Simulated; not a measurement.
# Quasiparticle gap of FeAs2 (Lollingite), part 3 of 3

How far does one-shot GW move the HSE06 gap of FeAs2 (Lollingite)?

HSE06, then G0W0 on it, plane waves, PAW. Known limits of the many-body steps: finite bands, screening cutoff and k mesh; no spin-orbit coupling in G0W0; no spin polarisation.

So far. Step 2 (HSE06 levels on the mesh and at listed points): Over mesh and listed points the gap is 1.336 eV, from k = (0.500, 0.500, 0.500) to k = (0.000, 0.000, 0.250). The least direct gap found is 1.707 eV, at k = (0.000, 0.250, 0.250). On the 4×4×6 mesh alone the same run gives 1.514 eV, so that mesh misses an edge of HSE06: 1.514 − 1.336 = +0.178 eV. The program's warnings for this run: metallic iterate.

In doubt: masses and optical values from hybrid runs of this build are listed as unsure (step 3), which bears on the screening that GW takes from such a start; one-shot GW on d or f shells is unsure (step 3), so the values of those runs are not to be relied on.

**4. Spin-orbit coupling**

This run has two-component orbitals with spin-orbit coupling.

This step: DFT, HSE06 with spin-orbit coupling, plane waves, PAW; PAW set soft_1.

The input, input.yaml:

```yaml
crystal:
  lattice:
    - [5.3012, 0.0, 0.0]
    - [0.0, 5.9858, 0.0]
    - [0.0, 0.0, 2.8822]
  atoms:
    - { symbol: Fe, position: [0.0, 0.0, 0.0] }
    - { symbol: Fe, position: [0.5, 0.5, 0.5] }
    - { symbol: As, position: [0.1763, 0.3624, 0.0] }
    - { symbol: As, position: [0.8237, 0.6376, 0.0] }
    - { symbol: As, position: [0.6763, 0.1376, 0.5] }
    - { symbol: As, position: [0.3237, 0.8624, 0.5] }
kpoints:
  mp_grid: { grid: [4, 4, 6] }
  band_path:
    path:
      - [0.0, 0.0, 0.0]
      - [0.5, 0.0, 0.0]
      - [0.5, 0.5, 0.0]
      - [0.0, 0.5, 0.0]
      - [0.0, 0.0, 0.5]
      - [0.5, 0.0, 0.5]
      - [0.5, 0.5, 0.5]
      - [0.0, 0.5, 0.5]
      - [0.0, 0.5, 0.2]
      - [0.0, 0.0, 0.25]
      - [0.0, 0.25, 0.25]
    npoints: 1
hamiltonian:
  xc: hse06
  pseudopotentials: { kind: paw_fr, paw: { folder: soft_1 } }
scf:
  occupations: { method: fermi_dirac, width: 0.02 }
  n_extra_bands: 12
magnetization:
  noncollinear: true
  spin_orbit: true
output:
  eigenvalues: true
```

Launch:

```sh
> dft run input.yaml --threads 4 --pin off --max-ram 138240MiB --backend cuda --events-out ev --progress --plain --runs-dir out --devices 1 --max-vram 26GiB
```

Numbers of over 12 decimals in the logs are rounded to 6 here.

Output:

```text
[...]
GPUs: using 1 of 1 available (devices: 1).
[...]
non-collinear run that drives no moment, with spin-orbit: no starting moment large enough to seed its density (crystal.atoms[].spin), no starting occupations that ask for one, no magnetisation constraint and no magnetic field, so the semilocal B_xc is pinned to zero
[...]
GPU FFT provider: cuFFT
GPU libraries: cuBLAS 13.8.2, cuFFT 12.4.0, cuSOLVER 12.3.4
Crystal: 6 atoms, lattice volume = 91.458 Å³
Basis set: ecut = 420 eV, 1781 PW (Γ)
Bands: 104, of which v1, the nominal top of the filled ones, is band 92 counted from 1 (91 counted from 0)
Symmetry: 8 space group operations + 8 with time reversal
[...]
k-points: 36 of 96
Projection manifold: j_resolved (fully-relativistic pseudo-atomic orbitals)
[...]
GPU buffer pool allocated for 32400 grid points (all kernels)
[...]
SCF iter   1: F=—  HF=-28398.456108 eV  |F-HF|=—  |Δ(HF+E_count)|=         —  Δρ=3.00e-1  dr2=1.09e2  dr2_m=0.00e0 (ungated)  ethr=1.00e-1  |M|=0.00e0 ∫|m|=0.00e0 μB  |m|>n=0.0e0 m-floor=0.0e0 τ_xc=0.0e0  β_m=0.30  ⟨swp⟩=3.3  Hψ=12218  notcnv=0
[...]
spin=Noncollinear: Kerker preconditioning applied to the charge; magnetization (m_x, m_y, m_z) channels mix plain (no charge-response kernel on spin).
SCF iter   2: F=—  HF=-28392.217517 eV  |F-HF|=—  |Δ(HF+E_count)|=    6.24e0  Δρ=1.87e-1  dr2=1.96e1  dr2_m=0.00e0 (ungated)  ethr=1.00e-1  |M|=0.00e0 ∫|m|=0.00e0 μB  |m|>n=0.0e0 m-floor=0.0e0 τ_xc=0.0e0  β_m=0.25  ⟨swp⟩=3.9  Hψ=8491  notcnv=0  defer=4
[...]
Frozen-core exchange: fock
SCF iter   1: F=—  HF=-28383.778766 eV  |F-HF|=—  |Δ(HF+E_count)|=         —  Δρ=1.29e-4  dr2=6.06e-6  dr2_m=0.00e0 (ungated)  ethr=7.57e-6  |M|=0.00e0 ∫|m|=0.00e0 μB  |m|>n=0.0e0 m-floor=0.0e0 τ_xc=0.0e0  β_m=0.30  ⟨swp⟩=4.3  Hψ=8383  notcnv=0
[...]
SCF iter   5: F=-28383.778837 eV  HF=-28383.778837 eV  |F-HF|=4.78e-8  |Δ(HF+E_count)|=   1.01e-7  Δρ=8.90e-6  dr2=7.20e-8  dr2_m=0.00e0 (ungated)  ethr=6.35e-11  |M|=0.00e0 ∫|m|=0.00e0 μB  |m|>n=0.0e0 m-floor=0.0e0 τ_xc=0.0e0  ⟨swp⟩=3.7  Hψ=16654  notcnv=0
SCF 3 converged in 5 iterations: F = -28383.778837 eV  dr2 = 7.20e-8
[...]
Magnetization: |M| = 0.0000 μB,  M = (+0.0000, +0.0000, +0.0000) μB
Absolute magnetization: 0.0000 μB (∫|m|)
  site 0: m = (+0.0000, +0.0000, +0.0000) μB, |m| = 0.0000 μB  (R = 0.97 Å)
  site 1: m = (+0.0000, +0.0000, +0.0000) μB, |m| = 0.0000 μB  (R = 0.97 Å)
  site 2: m = (+0.0000, +0.0000, +0.0000) μB, |m| = 0.0000 μB  (R = 0.97 Å)
  site 3: m = (+0.0000, +0.0000, +0.0000) μB, |m| = 0.0000 μB  (R = 0.97 Å)
  site 4: m = (+0.0000, +0.0000, +0.0000) μB, |m| = 0.0000 μB  (R = 0.97 Å)
  site 5: m = (+0.0000, +0.0000, +0.0000) μB, |m| = 0.0000 μB  (R = 0.97 Å)
Free energy (F): -28383.778814 eV
Frozen-core exchange: fock
[...]
Internal energy: -28383.778814 eV  (E = F + TS)
E sigma→0 (E₀):  -28383.778814 eV
Fermi energy:    14.099014 eV
[...]
--- Band table (eV; the first three rows and the last of 36) ---
  k-point 0: bands = [... 88 lower, 12.6129, 12.6129, 12.9446, 12.9446, 16.1582, 16.1582, 16.8374, 16.8374, ... 8 higher]
  k-point 1: bands = [... 88 lower, 12.4638, 12.4638, 12.8677, 12.8677, 14.9297, 14.9297, 16.2144, 16.2144, ... 8 higher]
  k-point 2: bands = [... 88 lower, 12.2423, 12.2423, 12.8004, 12.8004, 14.8624, 14.8624, 15.0914, 15.0914, ... 8 higher]
  k-point 35: bands = [... 88 lower, 13.3454, 13.3454, 13.3454, 13.3454, 15.4125, 15.4125, 15.4125, 15.4125, ... 8 higher]
```

Elapsed: 4.8 min, on 1 × NVIDIA H100 80GB HBM3 (shared by 3 runs) with 4 threads of AMD EPYC 7R13 (Zen 3), shared host; peak memory 3.9 GiB; 15 min of CPU time.

Numbers from this step:

* gap: 1.344 eV
* valence top at: R
* conduction bottom at: k = (0.000, 0.000, 0.250)
* least direct gap: 1.705 eV
* exact-exchange fraction: 0.25

Over mesh and listed points the gap is 1.344 eV, from k = (0.500, 0.500, 0.500) to k = (0.000, 0.000, 0.250). The least direct gap found is 1.705 eV, at k = (0.000, 0.250, 0.250). On the 4×4×6 mesh alone the same run gives 1.517 eV, so that mesh misses an edge of HSE06+SOC: 1.517 − 1.344 = +0.173 eV. HSE06+SOC against HSE06: 1.344 − 1.336 = +0.008 eV, with the same mesh, set of files (read in its fully relativistic form for the spin-orbit run) and cutoff, and both edges at the same k points. The spin-orbit run sees mesh and listed points alone, so its gap is an upper bound: the coupling can move an edge off these points, and the change over the zone, its sign included where it is small, is not known.

**5. The runs together**

Each gap is the least one over the points named; times are wall times on shared hosts, not benchmarks. A G0W0 time includes the run's own self-consistent start. Runs with listed points see these and the mesh alone, so an edge that moves elsewhere is missed.

```tsv
level	mesh	files, cutoff	bands summed, screening	points	gap (eV)	valence top	conduction bottom	least direct gap (eV)	time
HSE06	4×4×6	soft_1 PAW, 420 eV	-	mesh and listed points	1.336	(0.500, 0.500, 0.500)	(0.000, 0.000, 0.250)	1.707	39 s
HSE06+SOC	4×4×6	soft_1 PAW, 420 eV	-	mesh and listed points	1.344	(0.500, 0.500, 0.500)	(0.000, 0.000, 0.250)	1.705	4.8 min
G0W0@HSE06	4×4×6	hard PAW, 844 eV	589, 190 eV	all 36 irreducible mesh points	0.915	Γ	(0.000, 0.000, 0.167)	0.973	5.6 min
```

Computed less measured, in eV, for the reports listed at the start; nothing is added to the computed values:

```tsv
row	computed (eV)	200 meV (2013)
HSE06, gap	1.336	+1.136
HSE06+SOC, gap	1.344	+1.144
G0W0@HSE06, gap	0.915	+0.715
G0W0@HSE06, least direct gap	0.973	+0.773
```

**6. What came out**

| Property | Result |
| --- | --- |
| HSE06 gap over mesh and listed points | 1.336 eV, from k = (0.500, 0.500, 0.500) to k = (0.000, 0.000, 0.250) |
| G0W0@HSE06 gap over all 36 irreducible mesh points | 0.915 eV, from k = Γ to k = (0.000, 0.000, 0.167) |
| HSE06+SOC gap over mesh and listed points | 1.344 eV |
| GW settings | 4×4×6 mesh, 543 empty bands, screening to 190 eV, hard PAW files |
| known limits | finite bands, screening cutoff and k mesh; no spin-orbit coupling in G0W0; no spin polarisation |

Over all 36 irreducible mesh points the G0W0 gap is 0.915 eV, from k = Γ to k = (0.000, 0.000, 0.167). The HSE06 gap of this run on the mesh is 1.521 eV. Other states bound it: the two that bound the G0W0 gap lie 2.017 eV apart in HSE06, so state for state the correction is 0.915 − 2.017 = −1.102 eV, while gap against gap it is 0.915 − 1.521 = −0.606 eV. The valence state moves by 14.587 − 13.451 = +1.136 eV and the conduction state by 15.502 − 15.468 = +0.034 eV, on the run's own scale; how far single levels stand from their limit in bands is not shown. Over mesh and listed points, HSE06 puts the conduction bottom at k = (0.000, 0.000, 0.250), where no G0W0 correction was computed. The G0W0 gap over the whole zone is therefore not known from this run; at its settings it can only be equal to or under the 0.915 eV found, and no correction is carried over from another point. For the start itself the gap is 1.336 eV over mesh and listed points and 1.521 eV on the mesh of the G0W0 run, in runs that differ in files (soft_1 PAW and hard PAW) and plane-wave cutoff (420 eV and 844 eV). No second run with other bands and screening cutoff is shown, so the distance to the basis limit is not known. On another start, G0W0@r2SCAN runs of this series (4×4×6 mesh, hard PAW; not shown as steps) give 0.562 eV with 285 bands and 110 eV, 0.547 eV with 589 bands and 190 eV and 0.566 eV with 967 bands and 270 eV. G0W0 on other starts in this series, not shown as steps and not all at these settings: 0.547 eV on r2SCAN (4×4×6, hard PAW, 589 bands, 190 eV) and 1.089 eV on PBE0 (4×4×6, hard PAW, 589 bands, 190 eV). HSE06+SOC against HSE06: 1.344 − 1.336 = +0.008 eV, with the same mesh, set of files (read in its fully relativistic form for the spin-orbit run) and cutoff, and both edges at the same k points. The spin-orbit run sees mesh and listed points alone, so its gap is an upper bound: the coupling can move an edge off these points, and the change over the zone, its sign included where it is small, is not known. What spin-orbit coupling does to the G0W0 levels was not computed, so no sum with the G0W0 gap is formed. Against experiment, G0W0@HSE06 at 0.915 eV lies +0.715 eV from 200 meV (2013). The differences hold parts that these runs do not separate: finite bands, cutoffs and mesh, points of the zone that were not corrected, the start of G0W0, spin-orbit coupling missing from it, static nuclei, no electron-hole attraction, and what each experiment reads as the gap. How much each gives is not known from the steps shown. For the G0W0 step: the program's warnings for this run: metallic iterate. The G0W0 runs are scalar-relativistic. The runs have no spin polarisation, and the cell holds Fe; whether a magnetic state lies lower is not shown here. Where d states form a band edge, one-shot GW is known to depend on its start; the orbital character of the edges was not analysed here. No pair of G0W0 runs that differ in the mesh alone is shown (4×4×6 is a supercell whose nearest images lie 17 Å apart), so the error from the mesh is not known here. G0W0 is shown with one set of atomic data (hard PAW), so the error from the files is not known here.

[Paths, hosts, dates, memory and timing lines, banners, echoed tables and standing remarks are left out of the program output.]

[Logs are printed without paths, hosts, clocks, repeated set-up lines and the standing remarks that a program may print on its own settings, such as how far it seeks lower states.]

[Runs of the session that timed out or met a known fault of the program may be left out.]

[Cells called generated may have been cut or substituted from an entry of the Crystallography Open Database or the Materials Project.]

[Hosts, paths, dates, database ids (printed as entryN), source tags and the programs' standing remarks are cut or masked in the printed files.]

[Where an RPA ε∞ is given, it is that of the G0W0 mesh and is not shown converged in it. Names of k-points follow the symmetry that the program found, which can be lower than the space group named. Band edges on a path are those of the sampled points; other points can move an edge, and change direct to indirect where valleys lie close.]

[Hybrid gaps are those of their k-mesh and are not shown converged in it.]
